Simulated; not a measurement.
**Magnetic state of NiO from several starts**

Does NiO prefer parallel or opposed moments?

Program: an electronic-structure code. Level of theory: PBEsol with U = 6 eV on Ni d; plane-wave spin-polarised DFT, collinear, PAW, self-consistent single point; PAW set soft_1. Results are calculated unless marked as measured.

## (1) The starting structure

Symmetry: Fm-3m, No. 225, cubic system. Conventional cell: a = 4.172 Å, b = 4.172 Å, c = 4.172 Å, α = 90.00°, β = 90.00°, γ = 90.00°. Nearest to Ni lie 6 O at 2.09 Å. Nearest to O lie 6 Ni at 2.09 Å. Farther neighbours and most contacts between anions are not listed.

## (2) Start 1: ferro +

A self-consistent run from these starting moments shows which magnetic state they lead to.

All moments start parallel, the simplest order.

Input file input.yaml:

```yaml
crystal:
  lattice:
    - [0.0, 2.0859016414, 2.0859016414]
    - [2.0859016414, 0.0, 2.0859016414]
    - [2.0859016414, 2.0859016414, 0.0]
  atoms:
    - { symbol: Ni, position: [0.0, 0.0, 0.0], spin: 2.0 }
    - { symbol: O, position: [0.5, 0.5, 0.5] }
magnetization:
  spin_polarized: true
kpoints:
  mp_grid: { grid: [12, 12, 12] }
hamiltonian:
  xc: pbesol
  hubbard:
    sites: [{ species: Ni, l: d, u_eff: 6.0 }]
    projectors: ortho-atomic
  pseudopotentials: { kind: paw, paw: { folder: soft_1 }, xc_functional: pbe }
scf:
  occupations: { method: fermi_dirac, width: 0.05 }
checkpoint:
  write: ground.run
  compress: false
  write_wavefunctions: false
  write_every: 100000
```

The run is started by

```console
$ dft run input.yaml --threads 4 --pin off --max-ram 8192MiB --backend cpu --events-out ev --progress --plain --runs-dir out
```

Numbers of over 12 decimals in the logs are rounded to 6 here.

What it wrote:

```text
Engine: dft, x86_64-unknown-linux-gnu
Pseudopotentials: kind: paw
Pseudopotential: Ni, paw, valence charge 18, recommended cutoff 420 eV (normal), soft_1/Ni.paw
Pseudopotential: O, paw, valence charge 6, recommended cutoff 420 eV (normal), soft_1/O.paw
Functional definition: PBEsol
  exchange = pbesol_x
  correlation = pbesol_c
Crystal: 2 atoms, lattice volume = 18.151 Å³
Basis set: ecut = 420 eV, 339 PW (Γ)
Bands: 17, of which v1, the nominal top of the filled ones, is band 12 counted from 1 (11 counted from 0)
Symmetry: 48 space group operations
Space group: Fm-3m (ITA 225), of the structure as read, at distance tolerance 2.6e-5 Å
Magnetic group: BNS 225.116 (UNI 1618), of the structure as read, at distance tolerance 2.6e-5 Å
k-points: 72 of 1728
Non-local potential: Ni, projectors of the file, l = 0: 3, l = 1: 2, l = 2: 3, l = 3: 1
Non-local potential: O, projectors of the file, l = 0: 2, l = 1: 2, l = 2: 1
PAW form: soft (Blöchl's): semilocal exchange-correlation on the pseudo side does not see the compensation charge
PAW frozen core: Ni, regenerated for the run's functional, and the local potential with it (the file was generated under x = pbe(κ = 0.804, μ = 0.219515), c = pbe(β = 0.066725))
PAW frozen core: O, regenerated for the run's functional, and the local potential with it (the file was generated under x = pbe(κ = 0.804, μ = 0.219515), c = pbe(β = 0.066725))
PAW one-centre angular grid: Ni, 590 points (default); XC on 64 Gauss nodes
PAW one-centre angular grid: O, 110 points (default); XC on 64 Gauss nodes
Initial density: superposition of atomic densities (chi_scale 0.1, normalization cell, long waves kept (reshape's long-wave potential 0.00 eV rms))
Starting moments: Σ|m| = 2 μB on 1 of 2 sites
Initial wavefunctions: pseudopotential atomic-orbital guess
Functional: x = pbesol(κ = 0.804, μ = 0.123457), c = pbesol(β = 0.046)
SCF iter   1: F=—  HF=-6364.571806 eV  |F-HF|=—  |Δ(HF+E_count)|=         —  Δρ=4.04e-1 (↑1.11e-1 ↓4.04e-1)  dr2=3.24e1  dr2_m=5.09e0  M=0.558 μB ∫|m|=0.560 μB  β_m=0.30  ethr=3.10e-3  ⟨swp⟩=3.9  Hψ=10085  notcnv=0
preconditioner: auto → none  [metal: Δε(μ)=0.003 eV  Ē_g=16.441 eV  σ=0.050 eV  W_gap=0.01  n_scr=8 (ndim 8)  ℏωp=34.9 eV  f_vac=0.000  D(μ)=1.67/eV (n_scr^D=14)  sad-step TF]
SCF iter   2: F=—  HF=-6361.161243 eV  |F-HF|=—  |Δ(HF+E_count)|=    3.41e0  Δρ=6.45e-2 (↑5.57e-2 ↓6.45e-2)  dr2=4.50e-1  dr2_m=1.78e-1  M=1.597 μB ∫|m|=1.598 μB  β_m=0.30  ethr=3.10e-3  ⟨swp⟩=3.2  Hψ=6793  notcnv=0  defer=29
SCF iter   3: F=—  HF=-6361.656674 eV  |F-HF|=—  |Δ(HF+E_count)|=   4.95e-1  Δρ=5.97e-2 (↑3.65e-2 ↓5.97e-2)  dr2=2.53e-1  dr2_m=1.96e-1  M=1.792 μB ∫|m|=1.795 μB  β_m=1.00  ethr=1.87e-3  ⟨swp⟩=2.8  Hψ=5622  notcnv=0  defer=39
SCF iter   4: F=—  HF=-6362.201113 eV  |F-HF|=—  |Δ(HF+E_count)|=   5.44e-1  Δρ=2.13e-2 (↑1.55e-2 ↓2.13e-2)  dr2=1.21e-2  dr2_m=4.42e-2  M=1.947 μB ∫|m|=1.954 μB  β_m=1.00  ethr=1.05e-3  ⟨swp⟩=2.7  Hψ=6018  notcnv=0  defer=42
SCF iter   5: F=—  HF=-6362.569957 eV  |F-HF|=—  |Δ(HF+E_count)|=   3.69e-1  Δρ=2.73e-2 (↑7.21e-3 ↓2.73e-2)  dr2=1.29e-1  dr2_m=2.23e-2  M=2.000 μB ∫|m|=2.010 μB  β_m=1.00  ethr=5.02e-5  ⟨swp⟩=2.3  Hψ=5305  notcnv=0  defer=51
SCF iter   6: F=—  HF=-6362.803208 eV  |F-HF|=—  |Δ(HF+E_count)|=   2.33e-1  Δρ=4.78e-3 (↑4.13e-3 ↓4.78e-3)  dr2=1.16e-2  dr2_m=2.57e-5  M=2.000 μB ∫|m|=2.009 μB  β_m=0.30  ethr=5.02e-5  ⟨swp⟩=3.0  Hψ=5287  notcnv=0  defer=52
SCF iter   7: F=—  HF=-6362.947336 eV  |F-HF|=—  |Δ(HF+E_count)|=   1.44e-1  Δρ=8.17e-3 (↑8.17e-3 ↓3.09e-3)  dr2=1.60e-2  dr2_m=1.14e-3  M=2.000 μB ∫|m|=2.010 μB  β_m=1.00  ethr=4.84e-5  ⟨swp⟩=2.0  Hψ=5380  notcnv=0  defer=66
SCF iter   8: F=—  HF=-6363.027618 eV  |F-HF|=—  |Δ(HF+E_count)|=   8.03e-2  Δρ=4.91e-3 (↑3.63e-3 ↓4.91e-3)  dr2=1.01e-3  dr2_m=2.83e-3  M=2.000 μB ∫|m|=2.011 μB  β_m=1.00  ethr=4.84e-5  ⟨swp⟩=2.0  Hψ=3029  notcnv=0  defer=67
SCF iter   9: F=—  HF=-6363.075394 eV  |F-HF|=—  |Δ(HF+E_count)|=   4.78e-2  Δρ=3.92e-3 (↑1.05e-3 ↓3.92e-3)  dr2=2.32e-3  dr2_m=8.28e-4  M=2.000 μB ∫|m|=2.010 μB  β_m=1.00  ethr=4.22e-6  ⟨swp⟩=2.2  Hψ=3672  notcnv=0  defer=67
SCF iter  10: F=—  HF=-6363.104336 eV  |F-HF|=—  |Δ(HF+E_count)|=   2.89e-2  Δρ=3.48e-3 (↑3.48e-3 ↓2.75e-3)  dr2=4.90e-3  dr2_m=2.55e-5  M=2.000 μB ∫|m|=2.010 μB  β_m=1.00  ethr=4.22e-6  ⟨swp⟩=2.0  Hψ=4789  notcnv=0  defer=67
[...]
SCF iter  15: F=—  HF=-6363.140563 eV  |F-HF|=—  |Δ(HF+E_count)|=   2.02e-3  Δρ=9.35e-4 (↑1.12e-4 ↓9.35e-4)  dr2=1.09e-4  dr2_m=4.44e-5  M=2.000 μB ∫|m|=2.010 μB  β_m=0.30  ethr=1.63e-7  ⟨swp⟩=2.4  Hψ=4064  notcnv=0  defer=74
Mixer restart at iter 15: flushing history
spin-set hold released at iteration 15 (site moments' squared step at or under half its running peak, from the soft ceiling on): the magnetisation degrees of freedom join the quasi-Newton model from the next iteration; the mixer history was flushed
SCF iter  16: F=—  HF=-6363.141922 eV  |F-HF|=—  |Δ(HF+E_count)|=   1.36e-3  Δρ=8.54e-4 (↑4.51e-4 ↓8.54e-4)  dr2=3.91e-5  dr2_m=6.85e-5  M=2.000 μB ∫|m|=2.010 μB  β_m=0.65  ethr=1.63e-7  ⟨swp⟩=2.1  Hψ=4039  notcnv=0  defer=74
SCF iter  17: F=—  HF=-6363.143774 eV  |F-HF|=—  |Δ(HF+E_count)|=   1.85e-3  Δρ=1.42e-3 (↑1.47e-4 ↓1.42e-3)  dr2=3.18e-4  dr2_m=7.20e-5  M=2.000 μB ∫|m|=2.010 μB  β_m=0.62  ethr=1.63e-7  ⟨swp⟩=2.0  Hψ=4183  notcnv=0  defer=74
SCF iter  18: F=—  HF=-6363.143723 eV  |F-HF|=—  |Δ(HF+E_count)|=   5.16e-5  Δρ=6.24e-4 (↑6.24e-4 ↓1.60e-4)  dr2=6.78e-5  dr2_m=9.86e-6  M=2.000 μB ∫|m|=2.009 μB  β_m=0.61  ethr=1.63e-7  ⟨swp⟩=2.0  Hψ=4280  notcnv=0  defer=71
SCF iter  19: F=—  HF=-6363.143716 eV  |F-HF|=—  |Δ(HF+E_count)|=   6.53e-6  Δρ=2.16e-4 (↑2.16e-4 ↓5.33e-5)  dr2=5.97e-6  dr2_m=1.74e-6  M=2.000 μB ∫|m|=2.009 μB  β_m=0.80  ethr=1.63e-7  ⟨swp⟩=2.3  Hψ=3384  notcnv=0  defer=70
SCF iter  20: F=—  HF=-6363.143716 eV  |F-HF|=—  |Δ(HF+E_count)|=   2.04e-7  Δρ=5.85e-5 (↑5.85e-5 ↓2.42e-5)  dr2=7.36e-7  dr2_m=7.44e-8  M=2.000 μB ∫|m|=2.009 μB  β_m=0.62  ethr=2.49e-8  ⟨swp⟩=2.5  Hψ=3894  notcnv=0  defer=70
SCF iter  21: F=-6363.143716 eV  HF=-6363.143716 eV  |F-HF|=3.65e-9  |Δ(HF+E_count)|=   1.90e-7  Δρ=9.74e-6 (↑9.74e-6 ↓6.51e-6)  dr2=1.18e-9  dr2_m=1.09e-8  M=2.000 μB ∫|m|=2.009 μB  ethr=4.17e-10  ⟨swp⟩=1.1  Hψ=6557  notcnv=0
SCF 1 converged in 21 iterations: F = -6363.143716 eV  dr2 = 1.18e-9
  greatest PAW one-centre occupation: 1.002 electrons in one spin orbital (limit 2), on the Ni atom at site 0 (counted from 0), in its partial waves of l = 1
Symmetry: 8 space group operations
k-points: 242 of 1728
Initial density: read from a saved state, or passed on in memory by an earlier SCF of this step, an earlier step, the calling program or the single point that the run made first
Starting moments: Σ|m| = 2 μB on 1 of 2 sites; this step starts from the density that it was given
Initial wavefunctions: those read from a saved state, or passed on in memory by an earlier step or the calling program
iter 1 solved again at ethr=4.97e-12 eV; its pass at ethr=4.17e-6 eV (dr2=1.19e-9 eV) is discarded
SCF iter   1: F=—  HF=-6363.143716 eV  |F-HF|=—  |Δ(HF+E_count)|=         —  Δρ=9.75e-6 (↑9.75e-6 ↓6.49e-6)  dr2=1.19e-9  dr2_m=1.09e-8  M=2.000 μB ∫|m|=2.009 μB  ethr=4.97e-12  ⟨swp⟩=1.1  Hψ=48225  notcnv=0
preconditioner: auto → none  [insulator: Δε(μ)=1.716 eV  Ē_g=16.309 eV  σ=0.050 eV  W_gap=1.00  n_scr=8 (ndim 8)  ℏωp=34.9 eV  f_vac=0.000  D(μ)=0.00/eV (n_scr^D=0)  ε∞_Penn≈5.6]
an SCF along what the orbitals of the run's state read of its open shells (or to have them read: on a GPU, or by another smearing), with 40 of the crystal's symmetry operations given up (242 k-points in place of 72), reached no lower state that the run goes on to. This is no proof of a minimum
SCF converged after 21 iterations
Magnetization: 2.0000 μB (13.0000 up, 11.0000 down)
Absolute magnetization: 2.0044 μB (∫|ρ↑−ρ↓|, with the PAW one-centre terms)
Spin contamination: 0.0016 ħ² per cell (⟨S²⟩ above its minimum at these occupations)
Per-site moments (μB) at R_I (Å): [(1.704557, 0.860434), (0.221737, 0.860434)]
Free energy (F): -6363.143716 eV
Harris-Foulkes:  -6363.143716 eV  (|F-HF|=3.65e-9)
Internal energy: -6363.143716 eV  (E = F + TS)
E sigma→0 (E₀):  -6363.143716 eV
Fermi energy:    14.496862 eV
--- Per-component energies (eV) ---
  E_band       = -360.133507
  E_kinetic    = 498.894322
  E_local      = -3276.492491  (includes V_loc(G=0)·N_el)
  E_nonlocal   = -56.771514
  E_hartree    = 1683.601000
  E_xc         = -180.273274
  E_vxc        = -232.689302  (∫ρ·V_xc dr)
  E_hubbard    = 0.860681  (on-site DFT+U / exact-exchange correction)
  E_vhub       = -23.182584  (the Hubbard potential's part of the band-sum identity)
  E_paw        = -1778.397914  (= ΣΔE_a)
  E_vpaw       = -637.096606  (= ΣTr[D̂ρ^β])
  E_aug_tail   = 0.001808  (compensation charges beyond the density's cutoff)
  E_ewald      = -3254.798910
  E_core_change = 0.232577  (= ΣΔE_core)
  E_smearing   = -0.000000  (= −TS)
  E_closure    = 0.000000  (closes the sum)
  Σ components = -6363.143716   (vs F -6363.143716, Δ=0.00e0)
Occupation matrices written to <dir>
```

It took 4.2 s on 4 threads of Intel Xeon Platinum 8488C (Sapphire Rapids), shared host; peak memory 0.61 GiB; 13 s of CPU time.

The column dr2 measures how far the density is from self-consistency, as an energy; F and HF (Harris–Foulkes) agree once it is small.

Site moment by atom:

```csv
atom,site moment (μB)
Ni1,1.70
O2,0.22
```

The run ends ferromagnetic, with moments up to 1.70 μB.

## (3) Run 2 (antiferro q=(0,1/2,1/2) +−)

Wavevectors q are in fractions of the reciprocal vectors of the first cell as typed.

Now an order with opposed moments, at the same cutoff and smearing.

The shells start from the occupation matrices of the lowest run so far, in the hope that the orders share one orbital state.

This order needs a doubled cell of 4 atoms.

Input file input.yaml:

```yaml
crystal:
  lattice:
    - [0.0, 2.0859016414, 2.0859016414]
    - [4.1718032828, 0.0, 4.1718032828]
    - [4.1718032828, 2.0859016414, 2.0859016414]
  atoms:
    - { symbol: Ni, position: [0.0, 0.0, 0.0], spin: 2.0 }
    - { symbol: Ni, position: [0.0, 0.5, 0.0], spin: -2.0 }
    - { symbol: O, position: [0.5, 0.0, 0.5] }
    - { symbol: O, position: [0.5, 0.5, 0.5] }
magnetization:
  spin_polarized: true
kpoints:
  mp_grid: { grid: [12, 6, 12] }
hamiltonian:
  xc: pbesol
  hubbard:
    occupation_matrices:
      a0_more:
        matrix:
          - [0.9978, 0.0, 0.0, 0.0, 0.0]
          - [0.0, 0.998, 0.0, 0.0, 0.0]
          - [0.0, 0.0, 0.998, 0.0, 0.0]
          - [0.0, 0.0, 0.0, 0.9978, 0.0]
          - [0.0, 0.0, 0.0, 0.0, 0.998]
      a0_less:
        matrix:
          - [0.1598, 0.0, 0.0, 0.0, 0.0]
          - [0.0, 0.9967, 0.0, 0.0, 0.0]
          - [0.0, 0.0, 0.9967, 0.0, 0.0]
          - [0.0, 0.0, 0.0, 0.1598, 0.0]
          - [0.0, 0.0, 0.0, 0.0, 0.9967]
    sites:
      - { site: 0, l: d, u_eff: 6.0, starting_ns: [{ spin: up, occupation_matrix: a0_more }, { spin: down, occupation_matrix: a0_less }] }
      - { site: 1, l: d, u_eff: 6.0, starting_ns: [{ spin: up, occupation_matrix: a0_less }, { spin: down, occupation_matrix: a0_more }] }
    projectors: ortho-atomic
  pseudopotentials: { kind: paw, paw: { folder: soft_1 }, xc_functional: pbe }
scf:
  occupations: { method: fermi_dirac, width: 0.05 }
  lower_state_search: "off"
checkpoint:
  write: ground.run
  compress: false
  write_wavefunctions: false
  write_every: 100000
output:
  write_density: true
  write_potential: true
  elf: true
  volumetric_format: npy
```

What it wrote:

```text
basis.fft_grid_basis auto: the FFT boxes are laid along the combinations [[1, 0, 0], [-1, 1, 0], [0, -1, 1]] of the cell's own vectors, 2.950, 5.109 and 2.950 Å long. The dense box has 20×36×20 points. Along the cell's own vectors, as sized, it would have 20×40×36, 2.00 times as many. basis.fft_grid_basis: typed keeps the cell's own vectors: state it where this run's energies or levels are differenced outside the eng [...]
[...]
Crystal: 4 atoms, lattice volume = 36.303 Å³
Basis set: ecut = 420 eV, 681 PW (Γ), FFT grids on a1, −a1+a2, −a2+a3
Bands: 32, of which v1, the nominal top of the filled ones, is band 24 counted from 1 (23 counted from 0)
Symmetry: 16 space group operations
[...]
k-points: 100 of 864
[...]
Starting moments: Σ|m| = 4 μB on 2 of 4 sites
Starting magnetic order: antiferromagnet; a translation exchanges its spin sublattices: spin-degenerate at every k-point
[...]
SCF iter   1: F=—  HF=-12728.212652 eV  |F-HF|=—  |Δ(HF+E_count)|=         —  Δρ=1.87e-1 (↑1.87e-1 ↓1.87e-1)  dr2=2.81e1  dr2_m=3.05e0  M=0.000 μB ∫|m|=2.203 μB  β_m=0.30  ethr=3.10e-3  ⟨swp⟩=4.8  Hψ=11269  notcnv=0  defer=25
[...]
spin=Collinear: Kerker preconditioning applied to the charge; magnetization (m = ρ↑ − ρ↓) channel mixes plain (no charge-response kernel on spin).
SCF iter   2: F=—  HF=-12725.550768 eV  |F-HF|=—  |Δ(HF+E_count)|=    2.66e0  Δρ=6.27e-2 (↑6.27e-2 ↓6.27e-2)  dr2=7.92e-1  dr2_m=6.41e-1  M=0.000 μB ∫|m|=3.768 μB  β_m=1.00  ethr=3.10e-3  ⟨swp⟩=3.6  Hψ=7593  notcnv=0  defer=200
[...]
SCF iter   4: F=—  HF=-12725.964015 eV  |F-HF|=—  |Δ(HF+E_count)|=   3.23e-1  Δρ=8.47e-3 (↑8.47e-3 ↓8.47e-3)  dr2=3.09e-2  dr2_m=2.69e-4  M=0.000 μB ∫|m|=3.773 μB  β_m=0.30  ethr=4.82e-4  ⟨swp⟩=3.0  Hψ=6433  notcnv=0  defer=233
[...]
spin-set hold released at iteration 4 (site moments contracting): the magnetisation degrees of freedom join the quasi-Newton model from the next iteration; the mixer history was flushed
SCF iter   5: F=—  HF=-12726.106018 eV  |F-HF|=—  |Δ(HF+E_count)|=   1.42e-1  Δρ=6.87e-3 (↑6.87e-3 ↓6.87e-3)  dr2=1.93e-2  dr2_m=9.42e-4  M=0.000 μB ∫|m|=3.790 μB  β_m=0.56  ethr=6.44e-5  ⟨swp⟩=2.5  Hψ=5311  notcnv=0  defer=235
[...]
SCF iter  11: F=-12726.260795 eV  HF=-12726.260795 eV  |F-HF|=4.80e-10  |Δ(HF+E_count)|=   9.66e-8  Δρ=1.64e-6 (↑1.64e-6 ↓1.64e-6)  dr2=2.11e-10  dr2_m=8.30e-10  M=0.000 μB ∫|m|=3.796 μB  ethr=2.08e-10  ⟨swp⟩=8.0  Hψ=11563  notcnv=0
SCF 1 converged in 11 iterations: F = -12726.260795 eV  dr2 = 2.11e-10
[...]
SCF converged after 11 iterations
Magnetization: 0.0000 μB (24.0000 up, 24.0000 down)
Absolute magnetization: 3.7986 μB (∫|ρ↑−ρ↓|, with the PAW one-centre terms)
[...]
Per-site moments (μB) at R_I (Å): [(1.713541, 0.860434), (-1.713541, 0.860434), (-0.075396, 0.860434), (0.075396, 0.860434)]
Free energy (F): -12726.260795 eV
[...]
Internal energy: -12726.260795 eV  (E = F + TS)
E sigma→0 (E₀):  -12726.260795 eV
Fermi energy:    14.639290 eV
[...]
--- Specified on-site occupations, and those of the state reported ---
  electrons in the specified blocks: 16.5986 specified, 16.5868 found
  site 0 (l=d) ↓: largest change of an orbital's occupation 0.0051; electrons 3.3097 specified, 3.3024 found; spectral distance 0.0059
  site 1 (l=d) ↑: largest change of an orbital's occupation 0.0051; electrons 3.3097 specified, 3.3024 found; spectral distance 0.0059
[...]
--- Band table (eV; the first three rows and the last of 200) ---
  k-point 0 ↑: bands = [... 20 lower, 10.4539, 11.8969, 11.9070, 11.9070, 15.5426, 15.7820, 15.8992, 20.3231, ... 4 higher]
  k-point 1 ↑: bands = [... 20 lower, 10.6636, 11.4941, 11.9246, 11.9478, 15.6951, 15.8949, 16.4490, 20.6170, ... 4 higher]
  k-point 2 ↑: bands = [... 20 lower, 10.8896, 10.9230, 12.1225, 12.1233, 16.0927, 16.1976, 17.5805, 21.3226, ... 4 higher]
  k-point 99 ↓: bands = [... 20 lower, 10.2741, 10.7149, 10.7149, 11.5151, 16.0625, 16.5888, 22.5933, 23.1588, ... 4 higher]
Occupation matrices written to <dir>
```

Elapsed: 3.5 s, on 4 threads; peak memory 0.56 GiB.

Site moment by atom:

```csv
atom,site moment (μB)
Ni1,1.71
Ni2,-1.71
O3,-0.08
O4,0.08
```

The run ends antiferromagnetic, with moments up to 1.71 μB, 6.66 meV an atom above the first run in free energy.

## (4) Order 3, typed as antiferro q=(0,0,1/2) +−

A self-consistent run from these starting moments shows which magnetic state they lead to.

To compare like with like, the orbital state of the lowest run so far is carried over.

This order needs a doubled cell of 4 atoms.

This run holds the same structure in another cell (b 5.900 → 2.950 Å, c 5.109 → 5.900 Å, α 30.0 → 60.0°, β 54.7 → 60.0°).

input.yaml, the sections that differ from step 3:

```yaml
crystal:
  lattice:
    - [0.0, 2.0859016414, 2.0859016414]
    - [2.0859016414, 0.0, 2.0859016414]
    - [4.1718032828, 4.1718032828, 0.0]
  atoms:
    - { symbol: Ni, position: [0.0, 0.0, 0.0], spin: 2.0 }
    - { symbol: Ni, position: [0.0, 0.0, 0.5], spin: -2.0 }
    - { symbol: O, position: [0.5, 0.5, 0.25] }
    - { symbol: O, position: [0.5, 0.5, 0.75] }
kpoints:
  mp_grid: { grid: [12, 12, 6] }
# magnetization, hamiltonian, scf, checkpoint: as in step 3
# output: removed
```

What it wrote:

```text
[...]
Crystal: 4 atoms, lattice volume = 36.303 Å³
Basis set: ecut = 420 eV, 683 PW (Γ)
Bands: 32, of which v1, the nominal top of the filled ones, is band 24 counted from 1 (23 counted from 0)
Symmetry: 12 space group operations
[...]
k-points: 98 of 864
[...]
Starting moments: Σ|m| = 4 μB on 2 of 4 sites
[...]
Free energy (F): -12726.523969 eV
[...]
Internal energy: -12726.523969 eV  (E = F + TS)
E sigma→0 (E₀):  -12726.523969 eV
Fermi energy:    14.361949 eV
[...]
--- Specified on-site occupations, and those of the state reported ---
  electrons in the specified blocks: 16.5986 specified, 16.6873 found
[...]
Occupation matrices written to <dir>
[key lines of the parts left out:]
SCF converged after 11 iterations
Magnetization: 0.0000 μB (24.0000 up, 24.0000 down)
```

It took 2.8 s on 4 threads; peak memory 0.54 GiB.

Site moment by atom:

```csv
atom,site moment (μB)
Ni1,1.64
Ni2,-1.64
O3,0.00
O4,0.00
```

The run ends antiferromagnetic, with moments up to 1.64 μB, 59.1 meV an atom below the first run in free energy.

[end of part 1 of 2]

[Logs and program files are shortened in this print: banners, set-up blocks, solver, clock and traceback lines can be left out without a mark of their own.]

[Logs are printed without paths, hosts, clocks, repeated set-up lines and the standing remarks that a program may print on its own settings, such as how far it seeks lower states.]

[Hosts, paths, dates, database ids (printed as entryN), source tags and the programs' standing remarks are cut or masked in the printed files.]

[Where a cell is said to come from a database of computed structures, the database is the Materials Project.]
